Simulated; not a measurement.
# CdAg (Pm-3m): a soft mode frozen in, part 2 of 3

Wanted: the energy along a soft mode of CdAg (Pm-3m) and the structure at the end.

DFT PBEsol, scalar-relativistic, plane waves, PAW; PAW set soft_1.

So far, highest frequency on the path or at a solved wavevector (cm⁻¹): step 2 (phonons on a q mesh) 160. Also lowest frequency on the path (cm⁻¹): step 2 -17.0.

### 4. The mode frozen in, largest atomic shift 0.08 Å

The atoms are moved along the unstable eigenvector, the largest shift by 0.08 Å, with the cell fixed.

input.yaml reads:

```yaml
crystal:
  lattice:
    - [-3.3099760441, 0.0, 0.0]
    - [0.0, -3.3099760441, -3.3099760441]
    - [0.0, -3.3099760441, 3.3099760441]
  atoms:
    - { symbol: Cd, position: [0.5, 0.0106101642, 0.5106101642] }
    - { symbol: Cd, position: [0.5, 0.4893898358, -0.0106101642] }
    - { symbol: Ag, position: [1.0, 0.5120846796, 0.4879153204] }
    - { symbol: Ag, position: [1.0, -0.0120846796, 0.0120846796] }
kpoints:
  mp_grid: { grid: [12, 10, 10] }
hamiltonian:
  xc: pbesol
  pseudopotentials: { kind: paw, paw: { folder: soft_1 }, xc_functional: pbe }
scf:
  occupations: { method: methfessel_paxton, width: 0.2 }
output:
  forces: true
  stress: true
  eigenvalues: true
```

Started as:

```sh
dft run input.yaml --threads 4 --pin off --max-ram 10240MiB --backend cpu --events-out ev --progress --plain --runs-dir out
```

Numbers of over 12 decimals in the logs are rounded to 6 here.

What it wrote:

```text
[...]
Crystal: 4 atoms, lattice volume = 72.528 Å³
Basis set: ecut = 420 eV, 1459 PW (Γ), exchange–correlation on 48×64×64 points (8 copies of the dense FFT grid, shifted against one another)
Bands: 47, of which v1, the nominal top of the filled ones, is band 39 counted from 1 (38 counted from 0)
Symmetry: 8 space group operations
[...]
k-points: 217 of 1200
[...]
k-point 0: bands = [... 35 lower, 12.6810, 12.9175, 15.4294, 15.4897, 18.4538, 18.8642, 21.9799, 22.0294, ... 4 higher]
  k-point 1: bands = [... 35 lower, 12.6743, 12.8419, 14.8769, 15.6391, 18.6259, 19.4401, 21.7488, 21.8071, ... 4 higher]
  k-point 2: bands = [... 35 lower, 12.6679, 12.6688, 13.8300, 16.1115, 18.7254, 20.8354, 21.1359, 21.2267, ... 4 higher]
  k-point 216: bands = [... 35 lower, 12.9338, 15.4328, 15.4453, 15.4553, 15.4720, 18.4473, 18.4797, 18.8880, ... 4 higher]
[key lines of the parts left out:]
SCF converged after 8 iterations
Free energy (F): -31413.190089 eV
Fermi energy:    16.978016 eV
P = ⅓ Tr σ = -0.0970 GPa (-0.970 kbar)
```

It took 5.4 s on 4 threads of Intel Xeon Platinum 8488C (Sapphire Rapids), shared host; peak memory 0.79 GiB.

Numbers from this step:

| Property | Result |
| --- | --- |
| pressure | -0.09701 GPa |
| energy from the undistorted cell | -0.213 meV/atom |

The energy, extrapolated to zero smearing, is -0.21 meV/atom against the undistorted cell.

The run ends at a pressure of -0.10 GPa, with forces up to 0.0021 eV/Å.

### 5. Energy along the mode, all amplitudes (two of the runs are shown above)

An imaginary frequency means negative curvature, so the energy should fall and then rise again as anharmonic terms take over.

Numbers from this step:

| Quantity | Value |
| --- | --- |
| depth at the lowest point sampled | 0.213 meV/atom |
| largest atomic shift at that point | 0.08 Å |

The energy from the parent by largest atomic shift:

```
largest atomic shift (Å)  energy from the parent (meV/atom)
                  0.0000                                  0
                  0.0400                             -0.082
                  0.0800                             -0.213
                  0.1400                              0.357
                  0.2200                               6.70
```

Displacement at unit largest shift by atom:

```
atom  x (Å)  y (Å)  z (Å)  size
 Cd1   0.00  -0.88   0.00  0.88
 Cd2   0.00   0.88   0.00  0.88
 Ag3   0.00   0.00  -1.00  1.00
 Ag4   0.00   0.00   1.00  1.00
```

The lowest of the steps tried is at 0.08 Å, 0.213 meV/atom below the parent; the bottom of the well need not coincide with a step.

### 6. Relaxation from the frozen mode

Starting from the lowest point found, all atoms and the cell are let go, so that strain and other modes of the same symmetry can join in.

Edit input.yaml of step 4 so:

```diff
@@ -21 +21,6 @@
   eigenvalues: true
+relax:
+  adjacent_minimum: "off"
+  f_tol: 0.002
+  max_steps: 120
+  cell: { stress_tol: 0.03 }
```

What it wrote:

```text
[...]
Crystal: 4 atoms, lattice volume = 72.528 Å³
Basis set: ecut = 420 eV, 1459 PW (Γ), exchange–correlation on 48×64×64 points (8 copies of the dense FFT grid, shifted against one another)
Bands: 47, of which v1, the nominal top of the filled ones, is band 39 counted from 1 (38 counted from 0)
Symmetry: 8 space group operations
[...]
k-points: 217 of 1200
[...]
SCF iter   1: F=—  HF=-31414.933915 eV  |F-HF|=—  |Δ(HF+E_count)|=         —  Δρ=9.26e-2  dr2=7.35e0  ethr=3.10e-3  ⟨swp⟩=5.5  Hψ=32504  notcnv=0  defer=53
[...]
SCF iter   8: F=-31413.190089 eV  HF=-31413.190089 eV  |F-HF|=2.14e-8  |Δ(HF+E_count)|=   3.66e-8  S|Δr|=    0.00e0  Δρ=7.34e-6  dr2=4.71e-8  ethr=1.28e-10  ⟨swp⟩=9.7  Hψ=46551  notcnv=0
SCF 1 converged in 8 iterations: F = -31413.190089 eV  dr2 = 4.71e-8
[...]
relax step   1: F+E_penalty+E_count = -31413.19008858 eV  Δ(F+E_penalty+E_count) = +0.000e0 eV  max|allowed force component| = 2.135e-3 eV/Å  Δτ_max = 0.0000 Å  P = -0.097 GPa  Ω = 72.528 Å³  (8 SCF iters, dr2 threshold 1.00e-7 eV, accepted)
Crystal: 4 atoms, lattice volume = 72.361 Å³
Basis set: ecut = 420 eV, 1443 PW (Γ), exchange–correlation on 48×64×64 points (8 copies of the dense FFT grid, shifted against one another)
[...]
iter 1 solved again at ethr=2.32e-7 eV; its pass at ethr=3.10e-3 eV (dr2=1.81e-4 eV) is discarded
[...]
SCF iter   5: F=-31413.190603 eV  HF=-31413.190603 eV  |F-HF|=1.34e-8  |Δ(HF+E_count)|=   2.98e-8  S|Δr|=    0.00e0  Δρ=4.54e-6  dr2=1.95e-8  ethr=2.39e-10  ⟨swp⟩=4.3  Hψ=31174  notcnv=0
SCF 2 converged in 5 iterations: F = -31413.190603 eV  dr2 = 1.95e-8
relax step   2: F+E_penalty+E_count = -31413.19060325 eV  Δ(F+E_penalty+E_count) = -5.147e-4 eV  max|allowed force component| = 2.986e-3 eV/Å  Δτ_max = 0.0019 Å  P = +0.119 GPa  Ω = 72.361 Å³  energy of the carried Pulay correction = +5.508e-5 eV  (5 SCF iters, dr2 threshold 1.87e-7 eV, accepted)
Crystal: 4 atoms, lattice volume = 71.207 Å³
Basis set: ecut = 420 eV, 1419 PW (Γ), exchange–correlation on 48×64×64 points (8 copies of the dense FFT grid, shifted against one another)
[...]
SCF iter   7: F=-31413.186027 eV  HF=-31413.186027 eV  |F-HF|=2.83e-8  |Δ(HF+E_count)|=   1.11e-7  S|Δr|=    0.00e0  Δρ=7.37e-6  dr2=4.19e-8  ethr=1.84e-10  ⟨swp⟩=4.8  Hψ=33119  notcnv=0
SCF 3 converged in 7 iterations: F = -31413.186027 eV  dr2 = 4.19e-8
relax step   3: F+E_penalty+E_count = -31413.18602725 eV  Δ(F+E_penalty+E_count) = +4.576e-3 eV  max|allowed force component| = 2.838e-2 eV/Å  Δτ_max = 0.0320 Å  P = +1.736 GPa  Ω = 71.207 Å³  energy of the carried Pulay correction = +4.393e-4 eV  (7 SCF iters, dr2 threshold 1.43e-7 eV, rejected (line search))
[... from here on, the SCF cycles and remarks between the steps are left out ...]
relax step   4: F+E_penalty+E_count = -31413.19264927 eV  Δ(F+E_penalty+E_count) = -2.046e-3 eV  max|allowed force component| = 1.315e-2 eV/Å  Δτ_max = 0.0379 Å  P = +0.673 GPa  Ω = 71.947 Å³  energy of the carried Pulay correction = +1.924e-4 eV  (9 SCF iters, accepted)
relax step   5: F+E_penalty+E_count = -31413.19310325 eV  Δ(F+E_penalty+E_count) = -4.540e-4 eV  max|allowed force component| = 6.500e-3 eV/Å  Δτ_max = 0.0085 Å  P = +0.362 GPa  Ω = 72.170 Å³  energy of the carried Pulay correction = +1.181e-4 eV  (5 SCF iters, dr2 threshold 4.00e-7 eV, accepted)
relax step   6: F+E_penalty+E_count = -31413.19360125 eV  Δ(F+E_penalty+E_count) = -4.980e-4 eV  max|allowed force component| = 4.933e-3 eV/Å  Δτ_max = 0.0143 Å  P = +0.155 GPa  Ω = 72.328 Å³  energy of the carried Pulay correction = +6.584e-5 eV  (5 SCF iters, dr2 threshold 4.00e-7 eV, accepted)
relax step   7: F+E_penalty+E_count = -31413.19366954 eV  Δ(F+E_penalty+E_count) = -6.829e-5 eV  max|allowed force component| = 1.024e-3 eV/Å  Δτ_max = 0.0082 Å  P = -0.026 GPa  Ω = 72.468 Å³  energy of the carried Pulay correction = +1.977e-5 eV  (5 SCF iters, dr2 threshold 6.62e-8 eV, accepted)
relax step   8: F+E_penalty+E_count = -31413.19368626 eV  Δ(F+E_penalty+E_count) = -1.672e-5 eV  max|allowed force component| = 1.260e-3 eV/Å  Δτ_max = 0.0015 Å  P = +0.013 GPa  Ω = 72.439 Å³  energy of the carried Pulay correction = +2.925e-5 eV  (5 SCF iters, dr2 threshold 4.63e-9 eV, accepted)
relax step   9: F+E_penalty+E_count = -31413.19368964 eV  Δ(F+E_penalty+E_count) = -3.378e-6 eV  max|allowed force component| = 1.927e-3 eV/Å  Δτ_max = 0.0003 Å  P = +0.001 GPa  Ω = 72.447 Å³  energy of the carried Pulay correction = +2.681e-5 eV  (7 SCF iters, accepted)
relax step  10: F+E_penalty+E_count = -31413.19370039 eV  Δ(F+E_penalty+E_count) = -1.076e-5 eV  max|allowed force component| = 6.702e-4 eV/Å  Δτ_max = 0.0032 Å  P = +0.000 GPa  Ω = 72.448 Å³  energy of the carried Pulay correction = +2.618e-5 eV  (8 SCF iters, accepted)
relax step  11: F+E_penalty+E_count = -31413.19376059 eV  Δ(F+E_penalty+E_count) = -6.019e-5 eV  max|allowed force component| = 6.857e-4 eV/Å  Δτ_max = 0.0044 Å  P = -0.001 GPa  Ω = 72.450 Å³  energy of the carried Pulay correction = +2.581e-5 eV  (8 SCF iters, accepted)
relax step  12: F+E_penalty+E_count = -31413.19561271 eV  Δ(F+E_penalty+E_count) = -1.852e-3 eV  max|allowed force component| = 1.674e-3 eV/Å  Δτ_max = 0.0179 Å  P = +0.017 GPa  Ω = 72.437 Å³  energy of the carried Pulay correction = +3.008e-5 eV  (7 SCF iters, dr2 threshold 4.81e-9 eV, accepted)
relax step  13: F+E_penalty+E_count = -31413.17444393 eV  Δ(F+E_penalty+E_count) = +2.117e-2 eV  max|allowed force component| = 4.786e-2 eV/Å  Δτ_max = 0.0689 Å  P = +0.566 GPa  Ω = 72.173 Å³  energy of the carried Pulay correction = +1.174e-4 eV  (7 SCF iters, dr2 threshold 2.45e-7 eV, rejected (line search))
relax step  14: F+E_penalty+E_count = -31413.19786074 eV  Δ(F+E_penalty+E_count) = -2.248e-3 eV  max|allowed force component| = 1.954e-2 eV/Å  Δτ_max = 0.0038 Å  P = -0.034 GPa  Ω = 72.474 Å³  energy of the carried Pulay correction = +1.759e-5 eV  (11 SCF iters, accepted)
relax step  15: F+E_penalty+E_count = -31413.19846624 eV  Δ(F+E_penalty+E_count) = -6.055e-4 eV  max|allowed force component| = 1.638e-2 eV/Å  Δτ_max = 0.0177 Å  P = +0.121 GPa  Ω = 72.378 Å³  energy of the carried Pulay correction = +4.960e-5 eV  (6 SCF iters, dr2 threshold 3.31e-7 eV, accepted)
relax step  16: F+E_penalty+E_count = -31413.19918976 eV  Δ(F+E_penalty+E_count) = -7.235e-4 eV  max|allowed force component| = 2.199e-3 eV/Å  Δτ_max = 0.0081 Å  P = -0.038 GPa  Ω = 72.476 Å³  energy of the carried Pulay correction = +1.713e-5 eV  (5 SCF iters, dr2 threshold 4.00e-7 eV, accepted)
relax step  17: F+E_penalty+E_count = -31413.20034105 eV  Δ(F+E_penalty+E_count) = -1.151e-3 eV  max|allowed force component| = 7.032e-3 eV/Å  Δτ_max = 0.0068 Å  P = -0.054 GPa  Ω = 72.492 Å³  energy of the carried Pulay correction = +1.197e-5 eV  (5 SCF iters, dr2 threshold 3.28e-7 eV, accepted)
relax step  18: F+E_penalty+E_count = -31413.20054297 eV  Δ(F+E_penalty+E_count) = -2.019e-4 eV  max|allowed force component| = 5.479e-4 eV/Å  Δτ_max = 0.0038 Å  P = +0.026 GPa  Ω = 72.435 Å³  energy of the carried Pulay correction = +3.047e-5 eV  (5 SCF iters, dr2 threshold 1.27e-7 eV, accepted)
relax step  19: F+E_penalty+E_count = -31413.20055265 eV  Δ(F+E_penalty+E_count) = -9.676e-6 eV  max|allowed force component| = 3.605e-4 eV/Å  Δτ_max = 0.0021 Å  P = -0.016 GPa  Ω = 72.464 Å³  energy of the carried Pulay correction = +2.089e-5 eV  (5 SCF iters, dr2 threshold 1.72e-8 eV, accepted)
relax step  20: F+E_penalty+E_count = -31413.20050192 eV  Δ(F+E_penalty+E_count) = +5.072e-5 eV  max|allowed force component| = 4.522e-4 eV/Å  Δτ_max = 0.0000 Å  P = -0.031 GPa  Ω = 72.464 Å³  stress off target by 4.22e-2 GPa  SCF on the basis re-selected at this cell (its energy is not comparable with the rows above)  (6 SCF iters)
relax step  21: F+E_penalty+E_count = -31413.20051589 eV  Δ(F+E_penalty+E_count) = -1.397e-5 eV  max|allowed force component| = 8.968e-5 eV/Å  Δτ_max = 0.0005 Å  P = +0.019 GPa  Ω = 72.428 Å³  energy of the carried Pulay correction = +1.115e-5 eV  (5 SCF iters, dr2 threshold 4.45e-9 eV, accepted)
[...]
SCF iter   4: F=-31413.200505 eV  HF=-31413.200505 eV  |F-HF|=7.28e-12  |Δ(HF+E_count)|=  1.46e-11  S|Δr|=    0.00e0  Δρ=7.51e-8  dr2=6.25e-12  ethr=1.00e-12  ⟨swp⟩=6.5  Hψ=41077  notcnv=0
SCF 22 converged in 4 iterations: F = -31413.200505 eV  dr2 = 6.25e-12
relax step  22: F+E_penalty+E_count = -31413.20050488 eV  Δ(F+E_penalty+E_count) = +1.101e-5 eV  max|allowed force component| = 8.723e-5 eV/Å  Δτ_max = 0.0000 Å  P = +0.019 GPa  Ω = 72.428 Å³  stress off target by 2.30e-2 GPa  SCF on the basis re-selected at this cell (its energy is not comparable with the rows above)  (4 SCF iters)
[...]
SCF converged after 4 iterations
[...]
Free energy (F): -31413.200505 eV
[...]
Internal energy: -31413.204292 eV  (E = F + TS)
E sigma→0 (E₀):  -31413.201452 eV
Entropy (-TS):   0.003787 eV (0.947 meV/atom)
Fermi energy:    17.063500 eV
[...]
--- Forces (eV/Å), atoms counted from 1 ---
  atom   1  Cd     0.00000000    -0.00005879     0.00000000
  atom   2  Cd     0.00000000     0.00005879    -0.00000000
  atom   3  Ag     0.00000000     0.00000000    -0.00008723
  atom   4  Ag     0.00000000    -0.00000000     0.00008723
  max |Σ_I F_I| component: 1.36e-20 eV/Å
--- Stress (GPa, compression-positive) ---
        0.015587       0.000000      -0.000000
        0.000000       0.017410       0.000000
       -0.000000       0.000000       0.022976
  P = ⅓ Tr σ = 0.0187 GPa (0.187 kbar)
--- Band table (eV; the first three rows and the last of 217) ---
  k-point 0: bands = [... 35 lower, 12.7997, 12.8255, 15.0963, 15.3468, 17.8033, 18.1358, 20.8054, 22.1073, ... 4 higher]
  k-point 1: bands = [... 35 lower, 12.7667, 12.8150, 14.6239, 15.3839, 17.9488, 18.7223, 20.5644, 21.8131, ... 4 higher]
  k-point 2: bands = [... 35 lower, 12.6764, 12.8026, 13.6377, 15.7681, 18.0179, 19.9262, 20.1673, 21.2145, ... 4 higher]
  k-point 216: bands = [... 35 lower, 13.1665, 15.5358, 15.6529, 15.7367, 16.0258, 18.6886, 18.8799, 19.1068, ... 4 higher]
--- Relaxed structure (20 steps of the walk, 18 accepted, 2 SCFs on fresh bases) ---
  F+E_penalty+E_count = -31413.20050488 eV   max|allowed force component| = 8.723e-5 eV/Å   (the final SCF, on the basis selected at the relaxed cell)
  cell:  # Å, volume = 72.4281 Å³
    - [-3.094244, 0.0, 0.0]
    - [0.0, -3.493706, -3.349931]
    - [0.0, -3.493706, 3.349931]
  atoms:
    - { symbol: Cd, position: [0.500000, 0.024583, 0.524583] }
    - { symbol: Cd, position: [0.500000, 0.475417, -0.024583] }
    - { symbol: Ag, position: [1.000000, 0.527524, 0.472476] }
    - { symbol: Ag, position: [1.000000, -0.027524, 0.027524] }
```

Run time: 1.9 min. Hardware: 4 threads; peak memory 0.86 GiB; 7.5 min of CPU time.

The steps of the relaxation:

```
step  energy less that of the first step (eV)  largest force component (eV/Å)  pressure (GPa)  volume (Å³)
   1                                   0.0000                          0.0021           -0.10        72.53
   2                                  -0.0005                          0.0030            0.12        72.36
   3                                   0.0041                          0.0284            1.74        71.21
   4                                  -0.0026                          0.0132            0.67        71.95
   5                                  -0.0030                          0.0065            0.36        72.17
   6                                  -0.0035                          0.0049            0.16        72.33
   7                                  -0.0036                          0.0010           -0.03        72.47
   8                                  -0.0036                          0.0013            0.01        72.44
   9                                  -0.0036                          0.0019            0.00        72.45
  10                                  -0.0036                          0.0007            0.00        72.45
  11                                  -0.0037                          0.0007            0.00        72.45
  12                                  -0.0055                          0.0017            0.02        72.44
  13                                   0.0156                          0.0479            0.57        72.17
  14                                  -0.0078                          0.0195           -0.03        72.47
  15                                  -0.0084                          0.0164            0.12        72.38
  16                                  -0.0091                          0.0022           -0.04        72.48
  17                                  -0.0103                          0.0070           -0.05        72.49
  18                                  -0.0105                          0.0005            0.03        72.44
  19                                  -0.0105                          0.0004           -0.02        72.46
 20*                                  -0.0104                          0.0005           -0.03        72.46
  21                                  -0.0104                          0.0001            0.02        72.43
 22*                                  -0.0104                          0.0001            0.02        72.43
```

Relaxation steps marked * repeat the geometry before them on a plane-wave basis chosen anew for their cell, so energy and pressure can jump there. Relaxation steps 3, 13 were tried and not accepted.

The run keeps the 8 symmetry operations that it works with, so distortions that break them were not tested.

```
conventional cell, symmetrised  before  after  change
                         a (Å)   6.620  6.700  +1.2 %
                         b (Å)   6.620  6.987  +5.6 %
                         c (Å)   3.310  3.094  -6.5 %
              volume (Å³/atom)   18.13  18.11  -0.1 %
```

The atoms that moved most (Å, as changes of fractional coordinates times the final cell):

```
atom     dx      dy      dz  length
 Ag3  0.000   0.000  -0.103   0.103
 Ag4  0.000   0.000   0.103   0.103
 Cd1  0.000  -0.098   0.000   0.098
 Cd2  0.000   0.098   0.000   0.098
```

The relaxed structure:

```cif
data_structure
_symmetry_space_group_name_H-M 'P 1'
_symmetry_Int_Tables_number 1
_cell_length_a 3.0942
_cell_length_b 4.8403
_cell_length_c 4.8403
_cell_angle_alpha 87.593
_cell_angle_beta 90.000
_cell_angle_gamma 90.000
_cell_volume 72.43
loop_
_atom_site_label
_atom_site_type_symbol
_atom_site_fract_x
_atom_site_fract_y
_atom_site_fract_z
_atom_site_occupancy
Cd1 Cd 0.50000 0.02458 0.52458 1
Cd2 Cd 0.50000 0.47542 0.97542 1
Ag3 Ag 0.00000 0.52752 0.47248 1
Ag4 Ag 0.00000 0.97248 0.02752 1
```

This step gave:

```yaml
pressure: 0.01866 GPa
volume_per_atom: 18.11 Å³
```

The distorted start has space group Cmmm; the relaxation ends in Cmmm.

[end of part 2 of 3]

[Logs are printed without paths, hosts, clocks, repeated set-up lines and the standing remarks that a program may print on its own settings, such as how far it seeks lower states.]

[Hosts, paths, dates, database ids (printed as entryN), source tags and the programs' standing remarks are cut or masked in the printed files.]
